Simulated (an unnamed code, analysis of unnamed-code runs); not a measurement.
# CsCaF3 (Pm-3m), nudged elastic band: V_F hop (3.2 Å) (q = 0), part 2 of 3

How high is the barrier when F changes place in CsCaF3 (Pm-3m)? The case: V_F hop (3.2 Å), charge 0, in a cell of 60 host atoms with 1 F taken out.

unnamed code; plane-wave PAW DFT, PBEsol; nudged elastic band between two relaxed defect structures.

So far: Starting point; Relaxation of the start point, charge 0; Relaxation of the end point, charge 0.

## Step 4: Nudged elastic band, charge 0

5 movable images are laid between the ends on a pair-potential path, which keeps atoms from colliding in the first guess. Each image feels the true force across the path and a spring force along it. The highest image is set to climb to the top of the path.

This step: plane-wave PAW DFT, PBEsol; nudged elastic band between two relaxed defect structures.

q0_M1.neb/input.yaml

```yaml
crystal:
  lattice:
    - [8.98746481, 4.4937324, 0.0]
    - [-8.98746481, 8.98746481, 0.0]
    - [0.0, 0.0, 8.98746481]
  atoms:
    - { symbol: Cs, position: [-1.997e-05, 0.00026694, 0.00026001] }
    - { symbol: Cs, position: [0.33304195, 0.33303267, 0.00023054] }
    - { symbol: Cs, position: [0.6665203, 0.16642703, 0.00024105] }
    - { symbol: Ca, position: [-0.00040892, 0.25008641, 0.2504001] }
    - { symbol: Ca, position: [0.33324753, 0.08334324, 0.25040691] }
    - { symbol: Ca, position: [0.66468576, 0.41489699, 0.25040282] }
    - { symbol: F, position: [0.16647895, 0.16674969, 0.25038201] }
    - { symbol: F, position: [0.50000553, -6.885e-05, 0.25043916] }
    - { symbol: F, position: [0.83147303, 0.33218539, 0.25044431] }
    - { symbol: F, position: [0.1662272, 0.41677768, 0.25041147] }
    - { symbol: F, position: [0.49941219, 0.24944794, 0.25036991] }
    - { symbol: F, position: [0.83324021, 0.08334498, 0.25040666] }
    - { symbol: F, position: [-0.00018735, 0.24975277, 0.0003498] }
    - { symbol: F, position: [0.33324921, 0.08331571, 0.00041796] }
    - { symbol: F, position: [0.66517299, 0.4152658, 0.00079548] }
    - { symbol: Cs, position: [-2.245e-05, 0.000263, 0.50055286] }
    - { symbol: Cs, position: [0.33307409, 0.33310255, 0.50062437] }
    - { symbol: Cs, position: [0.66650732, 0.16642229, 0.50055924] }
    - { symbol: Ca, position: [3.694e-05, 0.24958802, 0.7504109] }
    - { symbol: Ca, position: [0.33324735, 0.08333997, 0.7504018] }
    - { symbol: Ca, position: [0.66664378, 0.41664527, 0.75042972] }
    - { symbol: F, position: [0.16614481, 0.16602118, 0.75044384] }
    - { symbol: F, position: [0.50032981, 0.0006442, 0.75034871] }
    - { symbol: F, position: [0.83352393, 0.33325602, 0.75042811] }
    - { symbol: F, position: [0.16870607, 0.41548265, 0.75032769] }
    - { symbol: F, position: [0.49965965, 0.25011531, 0.75039983] }
    - { symbol: F, position: [0.83322815, 0.08335179, 0.7503887] }
    - { symbol: F, position: [-0.00021285, 0.24971477, 0.50046285] }
    - { symbol: F, position: [0.33325243, 0.0833793, 0.50038937] }
    - { symbol: F, position: [0.66531895, 0.41532437, 0.50000645] }
    - { symbol: Cs, position: [0.00242807, 0.49878952, -0.00308206] }
    - { symbol: Cs, position: [0.33342577, 0.83358408, 0.00019215] }
    - { symbol: Cs, position: [0.66421426, 0.66810459, -0.00313425] }
    - { symbol: Ca, position: [0.00180697, 0.75178433, 0.25039941] }
    - { symbol: Ca, position: [0.33324805, 0.58334348, 0.25040448] }
    - { symbol: Ca, position: [0.66690443, 0.91660179, 0.25040082] }
    - { symbol: F, position: [0.16776053, 0.66820893, 0.25034691] }
    - { symbol: F, position: [0.498761, 0.49849687, 0.25049597] }
    - { symbol: F, position: [0.83502219, 0.83450108, 0.2503045] }
    - { symbol: F, position: [0.16706647, 0.91724701, 0.25048975] }
    - { symbol: F, position: [0.50027431, 0.7499077, 0.25038661] }
    - { symbol: F, position: [0.00127214, 0.75139104, 0.00080042] }
    - { symbol: F, position: [0.33332374, 0.58335157, 0.00032228] }
    - { symbol: F, position: [0.66668903, 0.9169889, 0.00033973] }
    - { symbol: Cs, position: [0.00227633, 0.49858774, 0.50394047] }
    - { symbol: Cs, position: [0.3334514, 0.83365096, 0.50057918] }
    - { symbol: Cs, position: [0.66406465, 0.66788993, 0.50387081] }
    - { symbol: Ca, position: [-0.00014706, 0.75004355, 0.75037895] }
    - { symbol: Ca, position: [0.33324784, 0.58334157, 0.75040225] }
    - { symbol: Ca, position: [0.66645999, 0.9171001, 0.75039116] }
    - { symbol: F, position: [0.1660169, 0.66606872, 0.75038583] }
    - { symbol: F, position: [0.50045244, 0.50058783, 0.75038638] }
    - { symbol: F, position: [0.83301053, 0.83347048, 0.75042858] }
    - { symbol: F, position: [0.16685597, 0.9165592, 0.75036765] }
    - { symbol: F, position: [0.49779618, 0.75119705, 0.75048672] }
    - { symbol: F, position: [0.8332265, 0.58335534, 0.75045046] }
    - { symbol: F, position: [0.0012428, 0.75138743, 0.50001211] }
    - { symbol: F, position: [0.33316127, 0.58333349, 0.50048323] }
    - { symbol: F, position: [0.66669357, 0.91690077, 0.50045151] }
basis:
  ecutwfc: 420
  xc_grid: 2
hamiltonian:
  xc: pbesol
kpoints:
  mp_grid: { grid: [1, 1, 1], shift: [0.25, 0.25, 0.25] }
magnetization:
  spin_polarized: true
  initial_magnetization: 1
  spin_locking: { lock_magnetization: hard }
scf:
  occupations: { method: fixed }
  max_iter: 100
output:
  forces: true
neb:
  images: 5
  f_tol: 0.04
  climbing: true
  initial_path: idpp
  max_iterations: 45
  order_check: false
  final_atoms:
    - { symbol: Cs, position: [-0.00013023, 7.029e-05, 0.00057882] }
    - { symbol: Cs, position: [0.33077676, 0.33076906, -0.00336669] }
[... 3 atom lines left out ...]
    - { symbol: Ca, position: [0.66845331, 0.41575697, 0.25039092] }
[... 2 atom lines left out ...]
    - { symbol: F, position: [0.83374304, 0.33275361, 0.25043149] }
[... 1 atom line left out ...]
    - { symbol: F, position: [0.50156395, 0.2496911, 0.2503502] }
[... 3 atom lines left out ...]
    - { symbol: F, position: [0.66774402, 0.41601654, 0.00075841] }
[... 14 atom lines left out ...]
    - { symbol: F, position: [0.66780488, 0.41601567, 0.50003014] }
[... 2 atom lines left out ...]
    - { symbol: Cs, position: [0.66895386, 0.669259, -0.00331376] }
    - { symbol: Ca, position: [-0.00081175, 0.7501261, 0.25037501] }
    - { symbol: Ca, position: [0.33128937, 0.58436404, 0.25042472] }
[... 2 atom lines left out ...]
    - { symbol: F, position: [0.83400045, 0.58246414, 0.2502915] }
    - { symbol: F, position: [0.83281649, 0.83341338, 0.25038788] }
[... 1 atom line left out ...]
    - { symbol: F, position: [0.49820689, 0.75039187, 0.25046591] }
[... 5 atom lines left out ...]
    - { symbol: Cs, position: [0.66904545, 0.66936085, 0.50415154] }
[... 11 atom lines left out ...]
    - { symbol: F, position: [0.66656966, 0.91696663, 0.50045103] }
```

Launch:

```console
> dft run input.yaml --threads 32 --pin off --max-ram 84787MiB --backend cuda --events-out ev --progress --plain --runs-dir out --max-vram 78GiB
```

Numbers of over 12 decimals in the logs are rounded to 6 here.

The log of the run:

```text
Warning: neb: disabling space-group detection — the band's intermediate images generally break the endpoint symmetry, so the full k-mesh is solved, and no spatial operation symmetrises the density, ex [...]
[...]
Crystal: 59 atoms, lattice volume = 1088.937 Å³
Basis set: ecut = 420 eV, 21293 PW (Γ), exchange–correlation on 144×180×128 points (8 copies of the dense FFT grid, shifted against one another)
Bands: 296, of which v1, the nominal top of the filled ones, is band 237 counted from 1 (236 counted from 0)
[...]
spin=Collinear: Resta preconditioning applied to the charge; magnetization (m = ρ↑ − ρ↓) channel mixes plain (no charge-response kernel on spin).
SCF iter   2: F=—  HF=-116682.195540 eV  |F-HF|=—  |Δ(HF+E_count)|=    7.75e1  Δρ=1.87e-2 (↑1.87e-2 ↓1.83e-2)  dr2=2.50e1  dr2_m=4.01e-2  M=1.000 μB ∫|m|=1.067 μB  β_m=0.33  ethr=3.10e-3  ⟨swp⟩=6.0  H [...]
[...]
SCF iter  12: F=-116674.407761 eV  HF=-116674.407761 eV  |F-HF|=1.32e-8  |Δ(HF+E_count)|=   2.13e-8  Δρ=8.82e-7 (↑8.69e-7 ↓8.82e-7)  dr2=2.14e-8  dr2_m=1.71e-11  M=1.000 μB ∫|m|=1.014 μB  ethr=2.11e-1 [...]
SCF 1 converged in 12 iterations: F = -116674.407761 eV  dr2 = 2.14e-8
[...]
SCF 8 converged in 9 iterations: F = -116674.160857 eV  dr2 = 1.57e-8
[...]
SCF 20 converged in 10 iterations: F = -116673.091843 eV  dr2 = 6.02e-9
[...]
SCF 32 converged in 6 iterations: F = -116674.247878 eV  dr2 = 5.72e-8
[...]
SCF 36 converged in 10 iterations: F = -116674.413455 eV  dr2 = 2.06e-8
[...]
```

It took 22 s on 1 × NVIDIA GB200 with 32 threads of Arm Neoverse V2, shared host; peak memory 2.6 GiB.

Images along the path:

```csv
image,path (Å),energy (eV),"F38: x, y, z (Å)"
0,0.000,0.0000,"0.002, 6.722, 2.251"
1,0.608,0.1710,"0.095, 7.261, 2.253"
2,1.216,0.7950,"0.394, 7.770, 2.252"
3,1.823,1.3090,"0.773, 8.218, 2.252"
4,2.427,0.7810,"1.216, 8.596, 2.252"
5,3.031,0.1600,"1.728, 8.889, 2.252"
6,3.635,-0.0050,"2.261, 8.983, 2.249"
```

Numbers from this step:

* free energy: -116673.0986 eV
* total moment: 1 μB
* integral of the absolute spin density: 1.042 μB
* spin contamination: 0.001651
* barrier forward: 1.309 eV
* barrier backward: 1.315 eV
* end less start: -0.005694 eV
* hop length: 3.196 Å

Track of the atom that was set to move:

```csv
image,x (Å),y (Å),z (Å),nearest neighbour,distance (Å)
0,0.002,6.722,2.251,Ca,2.243
1,0.095,7.261,2.253,Ca,2.232
2,0.394,7.77,2.252,Ca,2.158
3,0.773,8.218,2.252,Ca,2.118
4,1.216,8.596,2.252,Ca,2.161
5,1.728,8.889,2.252,Ca,2.231
6,2.261,8.983,2.249,Ca,2.242
```

The band met its tolerance of 0.04 eV/Å after 6 iterations, with image 3 on top (the start counts as 0). F38, which moves farthest between the ends, has 2 Ca at 2.24 Å nearest at the start and 1 Ca at 2.12 Å at the top.

## Step 5: Single point at the start point, PBEsol, denser k-mesh

Three single points on a mesh of more k-points (start, top, end) test the sampling. The start is shown; top and end are run alike.

This step: plane-wave PAW DFT, PBEsol; single point of a defect supercell on a structure of the PBEsol path.

q0_M1.start.mesh/input.yaml

```yaml
crystal:
  lattice:
    - [8.98746481, 4.4937324, 0.0]
    - [-8.98746481, 8.98746481, 0.0]
    - [0.0, 0.0, 8.98746481]
  atoms:
    - { symbol: Cs, position: [-1.997e-05, 0.00026694, 0.00026001] }
    - { symbol: Cs, position: [0.33304195, 0.33303267, 0.00023054] }
[... 3 atom lines left out ...]
    - { symbol: Ca, position: [0.66468576, 0.41489699, 0.25040282] }
[... 2 atom lines left out ...]
    - { symbol: F, position: [0.83147303, 0.33218539, 0.25044431] }
[... 1 atom line left out ...]
    - { symbol: F, position: [0.49941219, 0.24944794, 0.25036991] }
[... 3 atom lines left out ...]
    - { symbol: F, position: [0.66517299, 0.4152658, 0.00079548] }
[... 14 atom lines left out ...]
    - { symbol: F, position: [0.66531895, 0.41532437, 0.50000645] }
[... 2 atom lines left out ...]
    - { symbol: Cs, position: [0.66421426, 0.66810459, -0.00313425] }
    - { symbol: Ca, position: [0.00180697, 0.75178433, 0.25039941] }
    - { symbol: Ca, position: [0.33324805, 0.58334348, 0.25040448] }
[... 2 atom lines left out ...]
    - { symbol: F, position: [0.498761, 0.49849687, 0.25049597] }
    - { symbol: F, position: [0.83502219, 0.83450108, 0.2503045] }
[... 1 atom line left out ...]
    - { symbol: F, position: [0.50027431, 0.7499077, 0.25038661] }
[... 5 atom lines left out ...]
    - { symbol: Cs, position: [0.66406465, 0.66788993, 0.50387081] }
[... 11 atom lines left out ...]
    - { symbol: F, position: [0.66669357, 0.91690077, 0.50045151] }
basis:
  ecutwfc: 420
  xc_grid: 2
hamiltonian:
  xc: pbesol
kpoints:
  mp_grid: { grid: [2, 2, 2], shift: [0.5, 0.5, 0.5] }
magnetization:
  spin_polarized: true
  initial_magnetization: 1
  spin_locking: { lock_magnetization: hard }
scf:
  occupations: { method: fixed }
  max_iter: 100
output:
  forces: true
  eigenvalues: true
checkpoint:
  write: "../q0_M1.start.mesh.run"
  compress: false
  write_wavefunctions: false
  write_every: 100000
```

The log of the run:

```text
[...]
Crystal: 59 atoms, lattice volume = 1088.937 Å³
Basis set: ecut = 420 eV, 21293 PW (Γ), exchange–correlation on 144×180×128 points (8 copies of the dense FFT grid, shifted against one another)
Bands: 296, of which v1, the nominal top of the filled ones, is band 237 counted from 1 (236 counted from 0)
[...]
SCF iter   1: F=—  HF=-116759.627879 eV  |F-HF|=—  |Δ(HF+E_count)|=         —  Δρ=9.68e-2 (↑9.68e-2 ↓9.61e-2)  dr2=3.74e2  dr2_m=5.41e-2  M=1.000 μB ∫|m|=1.079 μB  β_m=0.30  ethr=3.10e-3  ⟨swp⟩=7.5  H [...]
[...]
SCF iter   2: F=—  HF=-116682.555361 eV  |F-HF|=—  |Δ(HF+E_count)|=    7.71e1  Δρ=1.91e-2 (↑1.91e-2 ↓1.87e-2)  dr2=2.60e1  dr2_m=3.97e-2  M=1.000 μB ∫|m|=1.064 μB  β_m=0.33  ethr=3.10e-3  ⟨swp⟩=6.0  H [...]
[...]
SCF iter   5: F=—  HF=-116674.376580 eV  |F-HF|=—  |Δ(HF+E_count)|=   5.12e-2  Δρ=2.03e-3 (↑2.03e-3 ↓2.01e-3)  dr2=1.30e-1  dr2_m=7.96e-5  M=1.000 μB ∫|m|=1.014 μB  β_m=0.67  ethr=1.35e-4  ⟨swp⟩=3.2   [...]
SCF iter   6: F=—  HF=-116674.395666 eV  |F-HF|=—  |Δ(HF+E_count)|=   1.91e-2  Δρ=4.03e-4 (↑3.99e-4 ↓4.03e-4)  dr2=8.65e-3  dr2_m=1.20e-5  M=1.000 μB ∫|m|=1.014 μB  β_m=0.83  ethr=2.75e-5  ⟨swp⟩=4.8   [...]
[...]
SCF 1 converged in 12 iterations: F = -116674.407082 eV  dr2 = 3.71e-8
[...]
SCF converged after 12 iterations
[...]
```

Elapsed: 2.7 s, on 1 × NVIDIA GB200 with 32 threads; peak memory 1.5 GiB.

Read from the output:

```
free energy                           : -116674.4071 eV
total moment                          : 1 μB
integral of the absolute spin density : 1.014 μB
spin contamination                    : 6.48e-4
```

## Step 6: Barrier from single points, PBEsol, denser k-mesh

Analysis of the runs above: barrier from PBEsol single points on the PBEsol path.

It gives:

```yaml
barrier_forward: 1.303 eV
barrier_backward: 1.304 eV
end_less_start: -6.79e-4 eV
```

This gives 1.303 eV against the band's 1.309 eV (backward 1.304 against 1.315 eV). This mesh holds only the band's own point and its sign variants, so it tests the average over those and no finer sampling.

## Step 7: Single point at the start point, r2SCAN

Three single points with a meta-GGA, at its higher cutoff of 500 eV, show what it does to the barrier on the path found. The start is shown; top and end are run alike.

This step: plane-wave PAW DFT, r2SCAN; single point of a defect supercell on a structure of the PBEsol path.

q0_M1.start.r2scan/input.yaml, as its differences from q0_M1.start.mesh/input.yaml of step 5:

```diff
@@ -32,8 +32,8 @@
 basis:
-  ecutwfc: 420
+  ecutwfc: 500
   xc_grid: 2
 hamiltonian:
-  xc: pbesol
+  xc: r2scan
 kpoints:
-  mp_grid: { grid: [2, 2, 2], shift: [0.5, 0.5, 0.5] }
+  mp_grid: { grid: [1, 1, 1], shift: [0.25, 0.25, 0.25] }
 magnetization:
@@ -49,3 +49,3 @@
 checkpoint:
-  write: "../q0_M1.start.mesh.run"
+  write: "../q0_M1.start.r2scan.run"
   compress: false
```

The log of the run:

```text
Warning: This run holds its total moment fixed (magnetization.spin_locking.lock_magnetization: hard) and mixes its density by anderson or broyden (scf.mixing.algorithm, typed or taken by auto). Slabs  [...]
[...]
Crystal: 59 atoms, lattice volume = 1088.937 Å³
Basis set: ecut = 500 eV, 27587 PW (Γ), exchange–correlation on 150×192×144 points (8 copies of the dense FFT grid, shifted against one another)
Bands: 296, of which v1, the nominal top of the filled ones, is band 237 counted from 1 (236 counted from 0)
[...]
k-points: 1
[...]
SCF iter   1: F=—  HF=-118606.710137 eV  |F-HF|=—  |Δ(HF+E_count)|=         —  Δρ=7.52e-2 (↑7.52e-2 ↓7.43e-2)  dr2=2.21e2  dr2_τ=1.09e0  dr2_m=6.27e-2  M=1.000 μB ∫|m|=1.108 μB  β_m=1.20  ethr=3.10e-3 [...]
[...]
SCF iter   2: F=—  HF=-118557.785123 eV  |F-HF|=—  |Δ(HF+E_count)|=    4.89e1  Δρ=2.23e-2 (↑2.23e-2 ↓2.22e-2)  dr2=3.18e1  dr2_τ=1.01e0  dr2_m=5.37e-3  M=1.000 μB ∫|m|=1.106 μB  β_m=1.20  ethr=3.10e-3 [...]
[...]
SCF 1 converged in 18 iterations: F = -118548.613166 eV  dr2 = 4.20e-9
[...]
SCF converged after 18 iterations
[...]
```

Elapsed: 2.9 s, on 1 × NVIDIA GB200 with 32 threads; peak memory 1.6 GiB; 6.6 s of CPU time.

Read from the output:

```
free energy                           : -118548.6132 eV
total moment                          : 1 μB
integral of the absolute spin density : 1.022 μB
spin contamination                    : 4.92e-4
```

## Step 8: Barrier from single points, r2SCAN

Analysis of the runs above: barrier from r2SCAN single points on the PBEsol path.

It gives:

| Property | Result |
| --- | --- |
| barrier forward | 1.629 eV |
| barrier backward | 1.633 eV |
| end less start | -0.004377 eV |

This gives 1.629 eV against the band's 1.309 eV.

## Step 9: Single point at the top of the path, PBEsol

A single point at the top of the band gives the levels near the gap and the populations there.

This step: plane-wave PAW DFT, PBEsol; single point of a defect supercell on a structure of the PBEsol path.

q0_M1.top.probe/input.yaml

```yaml
crystal:
  lattice:
    - [8.98746481, 4.4937324, 0.0]
    - [-8.98746481, 8.98746481, 0.0]
    - [0.0, 0.0, 8.98746481]
  atoms:
    - { symbol: Cs, position: [-0.00045447, 0.00012407, 0.00084434] }
    - { symbol: Cs, position: [0.33140608, 0.32738153, -0.00442058] }
[... 3 atom lines left out ...]
    - { symbol: Ca, position: [0.66743397, 0.41447544, 0.2503763] }
[... 2 atom lines left out ...]
    - { symbol: F, position: [0.83335794, 0.32903525, 0.25004066] }
[... 1 atom line left out ...]
    - { symbol: F, position: [0.50073949, 0.2460648, 0.24947943] }
[... 3 atom lines left out ...]
    - { symbol: F, position: [0.66614026, 0.41113519, -0.00030393] }
[... 14 atom lines left out ...]
    - { symbol: F, position: [0.66672913, 0.41041737, 0.50088543] }
[... 2 atom lines left out ...]
    - { symbol: Cs, position: [0.66639016, 0.67447787, -0.01828876] }
    - { symbol: Ca, position: [-0.00223296, 0.75137079, 0.25030239] }
    - { symbol: Ca, position: [0.33173777, 0.58669915, 0.25039695] }
[... 2 atom lines left out ...]
    - { symbol: F, position: [0.66693774, 0.58096707, 0.2505839] }
    - { symbol: F, position: [0.83902442, 0.83930903, 0.25035986] }
[... 1 atom line left out ...]
    - { symbol: F, position: [0.49287323, 0.75327725, 0.25044779] }
[... 5 atom lines left out ...]
    - { symbol: Cs, position: [0.66645228, 0.6745239, 0.51906847] }
[... 11 atom lines left out ...]
    - { symbol: F, position: [0.66655399, 0.91800637, 0.50081803] }
basis:
  ecutwfc: 420
  xc_grid: 2
hamiltonian:
  xc: pbesol
kpoints:
  mp_grid: { grid: [1, 1, 1], shift: [0.25, 0.25, 0.25] }
magnetization:
  spin_polarized: true
  initial_magnetization: 1
  spin_locking: { lock_magnetization: hard }
scf:
  occupations: { method: fixed }
  max_iter: 100
output:
  forces: true
  eigenvalues: true
  eigenstates: { localisation: true }
  populations: true
  write_density: true
  write_potential: true
  volumetric_format: npy
  elf: true
checkpoint:
  write: "../q0_M1.top.probe.run"
  compress: false
  write_wavefunctions: false
  write_every: 100000
```

The log of the run:

```text
[...]
Crystal: 59 atoms, lattice volume = 1088.937 Å³
Basis set: ecut = 420 eV, 21293 PW (Γ), exchange–correlation on 144×180×128 points (8 copies of the dense FFT grid, shifted against one another)
Bands: 296, of which v1, the nominal top of the filled ones, is band 237 counted from 1 (236 counted from 0)
[...]
SCF iter   2: F=—  HF=-116682.478348 eV  |F-HF|=—  |Δ(HF+E_count)|=    7.51e1  Δρ=2.06e-2 (↑2.06e-2 ↓2.03e-2)  dr2=2.96e1  dr2_m=2.05e-2  M=1.000 μB ∫|m|=1.045 μB  β_m=0.34  ethr=3.10e-3  ⟨swp⟩=7.5  H [...]
[...]
SCF iter   5: F=—  HF=-116673.091658 eV  |F-HF|=—  |Δ(HF+E_count)|=   7.60e-2  Δρ=2.26e-3 (↑2.26e-3 ↓2.21e-3)  dr2=1.60e-1  dr2_m=1.39e-4  M=1.000 μB ∫|m|=1.039 μB  β_m=0.68  ethr=1.55e-4  ⟨swp⟩=3.5   [...]
SCF iter   6: F=—  HF=-116673.089658 eV  |F-HF|=—  |Δ(HF+E_count)|=   2.00e-3  Δρ=4.61e-4 (↑4.59e-4 ↓4.61e-4)  dr2=1.38e-2  dr2_m=9.24e-6  M=1.000 μB ∫|m|=1.039 μB  β_m=0.84  ethr=3.39e-5  ⟨swp⟩=3.0   [...]
[...]
SCF 1 converged in 15 iterations: F = -116673.098578 eV  dr2 = 2.82e-8
[...]
SCF converged after 15 iterations
[...]
--- Löwdin populations: 59 sites ---
[...]
spilling = 0.008928 (of n_electrons = 473.000000)
[...]
```

The job ended after 2.7 s (1 × NVIDIA GB200 with 32 threads; peak memory 1.5 GiB).

Numbers from this step:

```yaml
free_energy: -116673.0986 eV
total_moment: 1 μB
integral_of_the_absolute_spin_density: 1.042 μB
spin_contamination: 0.001651
```

From eigenstates.tsv, first k-point; energies on the run's zero. The participation number counts the atoms that a state is spread over, of 59; bands count from 0.

```csv
spin,band,energy (eV),occupation,participation,largest share on,share
down,230,2.576,1.00,18.4,F11,0.10
down,231,2.590,1.00,16.9,F9,0.13
down,232,2.602,1.00,13.9,F11,0.15
down,233,2.679,1.00,2.6,F38,0.60
down,234,2.775,1.00,2.7,F38,0.60
down,235,3.086,1.00,1.9,F38,0.71
down,236,9.663,0.00,17.0,Ca6,0.12
down,237,10.193,0.00,17.7,F38,0.11
down,238,10.641,0.00,50.5,Ca6,0.03
down,239,10.946,0.00,38.1,Ca34,0.06
down,240,11.071,0.00,22.2,Ca35,0.12
up,231,2.585,1.00,18.3,F9,0.11
up,232,2.599,1.00,14.5,F11,0.14
up,233,2.663,1.00,3.2,F38,0.54
up,234,2.770,1.00,2.7,F38,0.60
up,235,3.084,1.00,1.9,F38,0.71
up,236,8.852,1.00,12.7,Ca6,0.15
up,237,9.408,0.00,13.2,F38,0.14
up,238,10.536,0.00,52.1,F57,0.03
up,239,10.782,0.00,25.1,Ca34,0.09
up,240,10.887,0.00,29.0,Ca35,0.09
up,241,11.065,0.00,26.0,Ca35,0.11
```

Under PBEsol at one point at (¼, ¼, ¼), the highest filled state is spin up, spread over 13 of 59 atoms, and the lowest empty one, 0.56 eV above it, is spin up, spread over 13 of 59 atoms.

The atoms' spheres hold 0.15 of the 1 μB, none over 0.03 μB.

(Part 2 of 3 ends here.)

[Logs are printed without paths, hosts, clocks, repeated set-up lines and the standing remarks that a program may print on its own settings, such as how far it seeks lower states.]

[Hosts, paths, dates, database ids (printed as entryN), source tags and the programs' standing remarks are cut or masked in the printed files.]
